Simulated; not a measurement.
# Angle-resolved view of four-layer T-CdBr2

Wanted: the bands by layer, the work function or ionisation potential, and valence spectra of four-layer T-CdBr2. Spin–orbit coupling is left out of the bands unless a step names it.

Method: DFT, PBEsol, plane-wave PAW, default files, scalar-relativistic.

The database entry behind the starting cell has ideal inner coordinates that were not refined, so it need not match the best structure at ambient conditions.

## Step 1: Set-up

It takes space group P6_3mc (No. 186, hexagonal). The conventional cell has a = 3.985 Å, b = 3.985 Å, c = 12.561 Å, α = 90.00°, β = 90.00°, γ = 120.00°. Nearest to Cd lie 6 Br at 2.79 Å. Br has 3 Cd at 2.79 Å nearest. Nearest to Br lie 3 Cd at 2.79 Å. Farther neighbours and most contacts between anions are not listed.

## Step 2: The crystal that the slab is cut from

The crystal itself, as given and without relaxation, is the reference for what the surface changes.

The input, input.yaml:

```yaml
crystal:
  lattice:
    - [3.985, 0.0, 0.0]
    - [-1.9925, 3.4511112341, 0.0]
    - [0.0, 0.0, 12.561]
  atoms:
    - { symbol: Cd, position: [0.6666666667, 0.3333333333, 0.875] }
    - { symbol: Cd, position: [0.3333333333, 0.6666666667, 0.375] }
    - { symbol: Br, position: [0.0, 0.0, 0.75] }
    - { symbol: Br, position: [0.0, 0.0, 0.25] }
    - { symbol: Br, position: [0.6666666667, 0.3333333333, 0.5] }
    - { symbol: Br, position: [0.3333333333, 0.6666666667, 0.0] }
kpoints:
  mp_grid: { grid: [6, 6, 2] }
scf:
  occupations: { method: fermi_dirac, width: 0.02 }
  n_extra_bands: 4
hamiltonian:
  xc: pbesol
  pseudopotentials: { kind: paw }
output:
  forces: true
  stress: true
```

Started as:

```bash
> dft run input.yaml --threads 4 --pin off --max-ram 14336MiB --backend cpu --events-out ev --progress --plain --runs-dir out
```

Numbers of over 12 decimals in the logs are rounded to 6 here.

The log of the run:

```text
scf.n_extra_bands = 4 over 34 filled bands (N_el = 68.0): the run solves 38 bands
Engine: dft, aarch64-unknown-linux-gnu
Pseudopotentials: kind: paw
Pseudopotential: Cd, paw, valence charge 20, recommended cutoff 420 eV (normal), Cd.paw
Pseudopotential: Br, paw, valence charge 7, recommended cutoff 420 eV (normal), Br.paw
Functional definition: PBEsol
  exchange = pbesol_x
  correlation = pbesol_c
Crystal: 6 atoms, lattice volume = 172.747 Å³
Basis set: ecut = 420 eV, 3401 PW (Γ), exchange–correlation on 54×54×180 points (8 copies of the dense FFT grid, shifted against one another)
Bands: 38, of which v1, the nominal top of the filled ones, is band 34 counted from 1 (33 counted from 0)
Symmetry: 12 space group operations
Space group: P63mc (ITA 186), of the structure as read, at distance tolerance 5.6e-5 Å
k-points: 14 of 72
Non-local potential: Cd, projectors of the file, l = 0: 3, l = 1: 2, l = 2: 2, l = 3: 1
Non-local potential: Br, projectors of the file, l = 0: 2, l = 1: 2, l = 2: 2
PAW form: soft (Blöchl's): semilocal exchange-correlation on the pseudo side does not see the compensation charge
PAW frozen core: Cd, regenerated for the run's functional, and the local potential with it (the file was generated under x = pbe(κ = 0.804, μ = 0.219515), c = pbe(β = 0.066725))
PAW frozen core: Br, regenerated for the run's functional, and the local potential with it (the file was generated under x = pbe(κ = 0.804, μ = 0.219515), c = pbe(β = 0.066725))
PAW one-centre angular grid: Cd, 590 points (default); XC on 64 Gauss nodes
PAW one-centre angular grid: Br, 110 points (default); XC on 64 Gauss nodes
Initial density: superposition of atomic densities (neutral atoms: chi_scale 0, normalization atom), corrected by the library's trained network
Initial wavefunctions: pseudopotential atomic-orbital guess
Functional: x = pbesol(κ = 0.804, μ = 0.123457), c = pbesol(β = 0.046)
SCF iter   1: F=—  HF=-27319.147702 eV  |F-HF|=—  |Δ(HF+E_count)|=         —  Δρ=3.31e-3  dr2=1.84e-2  ethr=1.77e-3  ⟨swp⟩=9.1  Hψ=2338  notcnv=0
preconditioner: auto → Resta (q_TF=auto, 2.336 Å⁻¹)  ε∞=4.8  [insulator: Δε(μ)=2.687 eV  Ē_g=10.519 eV  σ=0.020 eV  W_gap=1.00  n_scr=38 (ndim 8)  ℏωp=20.4 eV  f_vac=0.087  D(μ)=0.00/eV (n_scr^D=0)  ε∞_Penn≈4.8]
SCF iter   2: F=—  HF=-27319.145010 eV  |F-HF|=—  |Δ(HF+E_count)|=   2.69e-3  Δρ=1.53e-3  dr2=6.26e-3  ethr=2.71e-5  ⟨swp⟩=3.2  Hψ=1307  notcnv=0
SCF iter   3: F=—  HF=-27319.143752 eV  |F-HF|=—  |Δ(HF+E_count)|=   1.26e-3  Δρ=4.79e-4  dr2=3.31e-4  ethr=9.20e-6  ⟨swp⟩=2.0  Hψ=744  notcnv=0
SCF iter   4: F=—  HF=-27319.143787 eV  |F-HF|=—  |Δ(HF+E_count)|=   3.48e-5  Δρ=1.68e-4  dr2=4.45e-5  ethr=4.87e-7  ⟨swp⟩=3.0  Hψ=1120  notcnv=0
SCF iter   5: F=—  HF=-27319.143810 eV  |F-HF|=—  |Δ(HF+E_count)|=   2.31e-5  Δρ=4.50e-5  dr2=6.80e-6  ethr=6.54e-8  ⟨swp⟩=2.0  Hψ=700  notcnv=0
SCF iter   6: F=—  HF=-27319.143811 eV  |F-HF|=—  |Δ(HF+E_count)|=   1.40e-6  Δρ=1.12e-5  dr2=2.73e-7  ethr=1.00e-8  ⟨swp⟩=2.6  Hψ=888  notcnv=0
SCF iter   7: F=-27319.143811 eV  HF=-27319.143811 eV  |F-HF|=5.80e-9  |Δ(HF+E_count)|=   2.33e-7  Δρ=2.27e-6  dr2=1.72e-8  ethr=1.47e-10  ⟨swp⟩=4.9  Hψ=1978  notcnv=0
SCF 1 converged in 7 iterations: F = -27319.143811 eV  dr2 = 1.72e-8
  greatest PAW one-centre occupation: 1.000 electrons in one spin orbital (limit 2), on the Cd atom at site 0 (counted from 0), in its partial waves of l = 0
SCF converged after 7 iterations
Free energy (F): -27319.143811 eV
Harris-Foulkes:  -27319.143811 eV  (|F-HF|=5.80e-9)
Internal energy: -27319.143811 eV  (E = F + TS)
E sigma→0 (E₀):  -27319.143811 eV
Fermi energy:    5.509633 eV
--- Per-component energies (eV) ---
  E_band       = -1138.591020
  E_kinetic    = 1540.887465
  E_local      = -10335.519316  (includes V_loc(G=0)·N_el)
  E_nonlocal   = 358.668329
  E_hartree    = 4641.127707
  E_xc         = -1394.089105
  E_vxc        = -853.668978  (∫ρ·V_xc dr)
  E_paw        = -16842.629315  (= ΣΔE_a)
  E_vpaw       = -1131.223438  (= ΣTr[D̂ρ^β])
  E_aug_tail   = 0.000025  (compensation charges beyond the density's cutoff)
  E_ewald      = -5288.642602
  E_core_change = 1.053001  (= ΣΔE_core)
  E_smearing   = -0.000000  (= −TS)
  E_closure    = -0.000000  (closes the sum)
  Σ components = -27319.143811   (vs F -27319.143811, Δ=0.00e0)
--- Forces (eV/Å), atoms counted from 1 ---
  atom   1  Cd    -0.00000000    -0.00000000     0.00027102
  atom   2  Cd     0.00000000     0.00000000     0.00027102
  atom   3  Br     0.00000000     0.00000000     0.17027353
  atom   4  Br     0.00000000    -0.00000000     0.17027353
  atom   5  Br     0.00000000     0.00000000    -0.17054147
  atom   6  Br     0.00000000    -0.00000000    -0.17054147
  max |Σ_I F_I| component: 6.16e-6 eV/Å
--- Stress (GPa, compression-positive) ---
       -0.625866       0.000000       0.000000
       -0.000000      -0.625866       0.000000
       -0.000000      -0.000000      -0.472341
  P = ⅓ Tr σ = -0.5747 GPa (-5.747 kbar)
```

Wall time 2 s (4 threads of Arm Neoverse V1, shared host); peak memory 0.46 GiB; 7.4 s of CPU time.

The column dr2 measures how far the density is from self-consistency, as an energy; F and HF (Harris–Foulkes) agree once it is small.

Numbers from this step:

- free energy: -27319.1438 eV
- Fermi energy: 5.510 eV
- gap by band count: 2.712 eV
- symmetry operations: 12
- pressure: -0.5747 GPa

The largest force, 0.17 eV/Å, shows that the atoms would still move at this level, mesh and basis.

## Step 3: Relaxation

System of this step: CdBr2. The cell holds 12 atoms: 8 Br and 4 Cd. Cell: a = 3.985 Å, b = 3.985 Å, c = 36.982 Å, α = 90.0°, β = 90.0°, γ = 120.0°. It derives from CdBr2. How the cell was made: sheets cut from a layered crystal; 4 sheets. Regions: L1, 1 atom (1 Br); L2, 1 atom (1 Cd); L3, 1 atom (1 Br); rest, 9 atoms (6 Br and 3 Cd). Vacuum lies along c.

Levels and vacuum steps follow bond lengths, so the atoms are relaxed first. A dispersion term is on, which sets the spacing of the sheets.

The input, input.yaml:

```yaml
crystal:
  lattice:
    - [3.985, 0.0, 0.0]
    - [-1.9925, 3.451111234, 0.0]
    - [0.0, 0.0, 36.98175]
  atoms:
    - { symbol: Br, position: [0.333333333, 0.666666667, 0.797197266] }
    - { symbol: Cd, position: [0.666666667, 0.333333333, 0.754740514] }
    - { symbol: Br, position: [0.0, 0.0, 0.712283762] }
    - { symbol: Br, position: [0.666666667, 0.333333333, 0.627370257] }
    - { symbol: Cd, position: [0.333333333, 0.666666667, 0.584913505] }
    - { symbol: Br, position: [0.0, 0.0, 0.542456752] }
    - { symbol: Br, position: [0.333333333, 0.666666667, 0.457543248] }
    - { symbol: Cd, position: [0.666666667, 0.333333333, 0.415086495] }
    - { symbol: Br, position: [0.0, 0.0, 0.372629743] }
    - { symbol: Br, position: [0.666666667, 0.333333333, 0.287716238] }
    - { symbol: Cd, position: [0.333333333, 0.666666667, 0.245259486] }
    - { symbol: Br, position: [0.0, 0.0, 0.202802734] }
kpoints:
  mp_grid: { grid: [6, 6, 1] }
scf:
  occupations: { method: fermi_dirac, width: 0.02 }
  n_extra_bands: 11
hamiltonian:
  xc: pbesol
  pseudopotentials: { kind: paw }
  dispersion: d3bj
output:
  forces: true
  write_potential: true
  volumetric_format: []
relax:
  f_tol: 0.03
  max_steps: 45
  cell: { fix: [c, alpha, beta] }
```

The log of the run:

```text
[...]
Crystal: 12 atoms, lattice volume = 508.598 Å³
Basis set: ecut = 420 eV, 10011 PW (Γ), exchange–correlation on 54×54×500 points (8 copies of the dense FFT grid, shifted against one another)
Bands: 79, of which v1, the nominal top of the filled ones, is band 68 counted from 1 (67 counted from 0)
Symmetry: 6 space group operations
[...]
k-points: 7 of 36 (time reversal used)
[...]
SCF iter   1: F=—  HF=-54640.912713 eV  |F-HF|=—  |Δ(HF+E_count)|=         —  Δρ=2.76e-3  dr2=3.89e-2  ethr=1.77e-3  ⟨swp⟩=12.1  Hψ=2852  notcnv=0
[...]
SCF iter   8: F=-54640.910159 eV  HF=-54640.910159 eV  |F-HF|=3.70e-9  |Δ(HF+E_count)|=   3.62e-8  Δρ=8.63e-7  dr2=5.72e-9  ethr=7.35e-11  ⟨swp⟩=9.4  Hψ=3865  notcnv=0
SCF 1 converged in 8 iterations: F = -54640.910159 eV  dr2 = 5.72e-9
[...]
relax step   1: F+E_penalty+E_count = -54640.91015902 eV  Δ(F+E_penalty+E_count) = +0.000e0 eV  max|allowed force component| = 1.806e-1 eV/Å  Δτ_max = 0.0000 Å  P = -1.218 GPa  Ω = 508.598 Å³  fix = [c, alpha, beta]  reactions: c -1.094 GPa  (8 SCF iters, dr2 threshold 1.00e-7 eV, accepted)
Crystal: 12 atoms, lattice volume = 485.189 Å³
Basis set: ecut = 420 eV, 9591 PW (Γ), exchange–correlation on 54×54×500 points (8 copies of the dense FFT grid, shifted against one another)
[...]
iter 1 solved again at ethr=5.84e-5 eV; its pass at ethr=3.10e-3 eV (dr2=7.95e-2 eV) is discarded
[...]
SCF iter   6: F=-54641.001114 eV  HF=-54641.001114 eV  |F-HF|=7.96e-9  |Δ(HF+E_count)|=   2.57e-7  Δρ=7.22e-6  dr2=5.20e-7  ethr=8.82e-10  ⟨swp⟩=9.4  Hψ=4790  notcnv=0
SCF 2 converged in 6 iterations: F = -54641.001114 eV  dr2 = 5.20e-7
relax step   2: F+E_penalty+E_count = -54641.00111391 eV  Δ(F+E_penalty+E_count) = -9.095e-2 eV  max|allowed force component| = 8.817e-2 eV/Å  Δτ_max = 0.1949 Å  P = +0.287 GPa  Ω = 485.189 Å³  energy of the carried Pulay correction = +2.330e-3 eV  fix = [c, alpha, beta]  reactions: c +0.105 GPa  (6 SCF iters, dr2 threshold 1.20e-6 eV, accepted)
Crystal: 12 atoms, lattice volume = 487.923 Å³
Basis set: ecut = 420 eV, 9651 PW (Γ), exchange–correlation on 54×54×500 points (8 copies of the dense FFT grid, shifted against one another)
[...]
SCF iter   6: F=-54641.002167 eV  HF=-54641.002167 eV  |F-HF|=1.34e-7  |Δ(HF+E_count)|=   5.86e-7  Δρ=6.10e-6  dr2=2.90e-7  ethr=3.57e-10  ⟨swp⟩=9.0  Hψ=4754  notcnv=0
SCF 3 converged in 6 iterations: F = -54641.002167 eV  dr2 = 2.90e-7
[...]
relax step   3: F+E_penalty+E_count = -54641.00216660 eV  Δ(F+E_penalty+E_count) = -1.053e-3 eV  max|allowed force component| = 1.033e-1 eV/Å  Δτ_max = 0.1501 Å  P = +0.027 GPa  Ω = 487.923 Å³  energy of the carried Pulay correction = +2.052e-3 eV  fix = [c, alpha, beta]  reactions: c -0.119 GPa  (6 SCF iters, dr2 threshold 4.86e-7 eV, accepted)
[...]
relax step   4: F+E_penalty+E_count = -54641.01309347 eV  Δ(F+E_penalty+E_count) = -1.093e-2 eV  max|allowed force component| = 4.185e-2 eV/Å  Δτ_max = 0.0965 Å  P = +0.028 GPa  Ω = 491.995 Å³  energy of the carried Pulay correction = +1.641e-3 eV  fix = [c, alpha, beta]  reactions: c +0.037 GPa  (6 SCF iters, dr2 threshold 6.67e-7 eV, accepted)
[...]
relax step   5: F+E_penalty+E_count = -54641.01413892 eV  Δ(F+E_penalty+E_count) = -1.045e-3 eV  max|allowed force component| = 3.351e-3 eV/Å  Δτ_max = 0.0176 Å  P = -0.013 GPa  Ω = 491.238 Å³  energy of the carried Pulay correction = +1.717e-3 eV  fix = [c, alpha, beta]  reactions: c -0.033 GPa  (5 SCF iters, dr2 threshold 1.09e-7 eV, accepted)
[...]
SCF iter   5: F=-54641.012256 eV  HF=-54641.012256 eV  |F-HF|=7.28e-12  |Δ(HF+E_count)|=  4.66e-10  Δρ=1.14e-7  dr2=1.14e-10  ethr=1.00e-12  ⟨swp⟩=12.0  Hψ=3478  notcnv=0
SCF 6 converged in 5 iterations: F = -54641.012256 eV  dr2 = 1.14e-10
relax step   6: F+E_penalty+E_count = -54641.01225607 eV  Δ(F+E_penalty+E_count) = +1.883e-3 eV  max|allowed force component| = 3.281e-3 eV/Å  Δτ_max = 0.0000 Å  P = -0.011 GPa  Ω = 491.238 Å³  fix = [c, alpha, beta]  reactions: c -0.032 GPa  stress off target by 1.57e-4 GPa on what of the cell is left free  SCF on the basis re-selected at this cell (its energy is not comparable with the rows above)  (5 SCF iters)
basis re-selected at this cell: Δ(F+E_penalty+E_count) = +1.883e-3 eV, ΔP = +0.002 GPa vs the last step (what re-selecting the basis moved, of the pressure what is left beyond the Pulay correction that the steps carried, after the strain that the cell walked since its last selection, with what the two solves' SCF thresholds leave and, on support functions, any second-order correction that the steps lacked; it is no m [...]
WARN: The output density's exchange-correlation potential varies sharply where the density is thin. Do not read a vacuum level from v_tot or v_xc, or from such a field of the output density. On a cell that repeats whose density bears no net charge and no dipole along the vacuum's axis use v_es (v_loc + v_h of the components); under efield.dipole_correction with no amplitude use v_es + v_field, which holds any externa [...]
SCF converged after 5 iterations
Free energy (F): -54641.012256 eV
[...]
Internal energy: -54641.012256 eV  (E = F + TS)
E sigma→0 (E₀):  -54641.012256 eV
Fermi energy:    2.334364 eV
[...]
--- Forces (eV/Å), atoms counted from 1 ---
  atom   1  Br     0.00000000    -0.00000000    -0.00328074
  atom   2  Cd     0.00000000    -0.00000000    -0.00022431
  atom   3  Br     0.00000000     0.00000000    -0.00065653
  atom   4  Br     0.00000000     0.00000000    -0.00000643
  atom   5  Cd     0.00000000     0.00000000    -0.00049283
  atom   6  Br     0.00000000    -0.00000000     0.00281763
  atom   7  Br    -0.00000000    -0.00000000    -0.00224393
  atom   8  Cd     0.00000000    -0.00000000    -0.00033650
  atom   9  Br    -0.00000000     0.00000000     0.00067130
  atom  10  Br     0.00000000     0.00000000     0.00081716
  atom  11  Cd     0.00000000     0.00000000    -0.00025790
  atom  12  Br     0.00000000    -0.00000000     0.00319315
  max |Σ_I F_I| component: 7.37e-8 eV/Å
--- Stress (GPa, compression-positive) ---
       -0.000157       0.000000       0.000000
        0.000000      -0.000157       0.000000
        0.000000       0.000000      -0.031519
  P = ⅓ Tr σ = -0.0106 GPa (-0.106 kbar)
--- Band table (eV; the first three rows and the last of 7) ---
  k-point 0: bands = [... 64 lower, 0.8354, 0.8354, 0.8659, 0.8659, 3.7657, 4.1053, 4.5617, 4.9879, ... 7 higher]
  k-point 1: bands = [... 64 lower, 0.7232, 0.7594, 0.8019, 0.8506, 4.7138, 4.8552, 5.0483, 5.2161, ... 7 higher]
  k-point 2: bands = [... 64 lower, 0.6211, 0.7297, 0.7320, 0.8077, 4.7369, 4.8696, 5.0208, 5.1304, ... 7 higher]
  k-point 6: bands = [... 64 lower, 0.2963, 0.3021, 0.4430, 0.6651, 5.2382, 5.2532, 5.2782, 5.2966, ... 7 higher]
--- Relaxed structure (5 steps of the walk, 5 accepted, 1 SCFs on fresh bases) ---
  F+E_penalty+E_count = -54641.01225607 eV   max|allowed force component| = 3.281e-3 eV/Å   (the final SCF, on the basis selected at the relaxed cell)
  cell:  # Å, volume = 491.2378 Å³
    - [3.916398, -2.53877168108595e-18, 0]
    - [-1.958199, 3.391700, 0]
    - [0, 0, 36.98175]
  atoms:
    - { symbol: Br, position: [0.333333, 0.666667, 0.788822] }
    - { symbol: Cd, position: [0.666667, 0.333333, 0.746268] }
    - { symbol: Br, position: [-1.2777476023359041e-17, 0, 0.703950] }
    - { symbol: Br, position: [0.666667, 0.333333, 0.624224] }
    - { symbol: Cd, position: [0.333333, 0.666667, 0.581958] }
    - { symbol: Br, position: [-4.258308790986186e-18, 0, 0.539679] }
    - { symbol: Br, position: [0.333333, 0.666667, 0.460302] }
    - { symbol: Cd, position: [0.666667, 0.333333, 0.418042] }
    - { symbol: Br, position: [4.7979186888882e-18, 0, 0.375759] }
    - { symbol: Br, position: [0.666667, 0.333333, 0.296055] }
    - { symbol: Cd, position: [0.333333, 0.666667, 0.253750] }
    - { symbol: Br, position: [1.2858472932423498e-17, 0, 0.211190] }
```

It took 47 s on 4 threads; peak memory 1.1 GiB; 2.8 min of CPU time.

Step by step:

| step | energy less that of the first step (eV) | largest force component (eV/Å) | pressure (GPa) | volume (Å³) |
| --- | --- | --- | --- | --- |
| 1 | 0.0000 | 0.1806 | -1.22 | 508.60 |
| 2 | -0.0910 | 0.0882 | 0.29 | 485.19 |
| 3 | -0.0920 | 0.1033 | 0.03 | 487.92 |
| 4 | -0.1029 | 0.0418 | 0.03 | 491.99 |
| 5 | -0.1040 | 0.0034 | -0.01 | 491.24 |
| 6* | -0.1021 | 0.0033 | -0.01 | 491.24 |

Relaxation steps marked * repeat the geometry before them on a plane-wave basis chosen anew for their cell, so energy and pressure can jump there.

The run keeps the 6 symmetry operations that it works with, so distortions that break them were not tested.

| cell as run | before | after | change |
| --- | --- | --- | --- |
| a (Å) | 3.985 | 3.916 | -1.7 % |
| b (Å) | 3.985 | 3.916 | -1.7 % |

The atoms that moved most (Å, along periodic axes as changes of fractional coordinates times the final cell, across vacuum about the mean position):

| atom | dx | dy | dz | length |
| --- | --- | --- | --- | --- |
| Cd11 | 0.000 | 0.000 | 0.314 | 0.314 |
| Cd2 | 0.000 | 0.000 | -0.313 | 0.313 |
| Br12 | 0.000 | 0.000 | 0.310 | 0.310 |
| Br1 | 0.000 | 0.000 | -0.310 | 0.310 |
| Br10 | 0.000 | 0.000 | 0.308 | 0.308 |
| Br3 | 0.000 | 0.000 | -0.308 | 0.308 |
| Br4 | 0.000 | 0.000 | -0.116 | 0.116 |
| Br9 | 0.000 | 0.000 | 0.116 | 0.116 |

Numbers from this step:

```
free energy                                                         : -54641.0123 eV
Fermi energy                                                        : 2.334 eV
symmetry operations                                                 : 6
pressure                                                            : -0.01061 GPa
gap on the k-mesh                                                   : 2.900 eV
ionisation potential, upper face                                    : 7.07 eV
upper vacuum level less the lowest empty level (Kohn–Sham affinity) : 4.170 eV
ionisation potential, lower face                                    : 7.07 eV
```

The relaxation ends with a largest force component of 0.0033 eV/Å.

[end of part 1 of 3]

[Logs are printed without paths, hosts, clocks, repeated set-up lines and the standing remarks that a program may print on its own settings, such as how far it seeks lower states.]

[Hosts, paths, dates, database ids (printed as entryN), source tags and the programs' standing remarks are cut or masked in the printed files.]

[Maps of the electrostatic potential energy from the program leave out the sawtooth potential of an applied field or a dipole correction, so their vacuum need not be flat; work functions include it.]
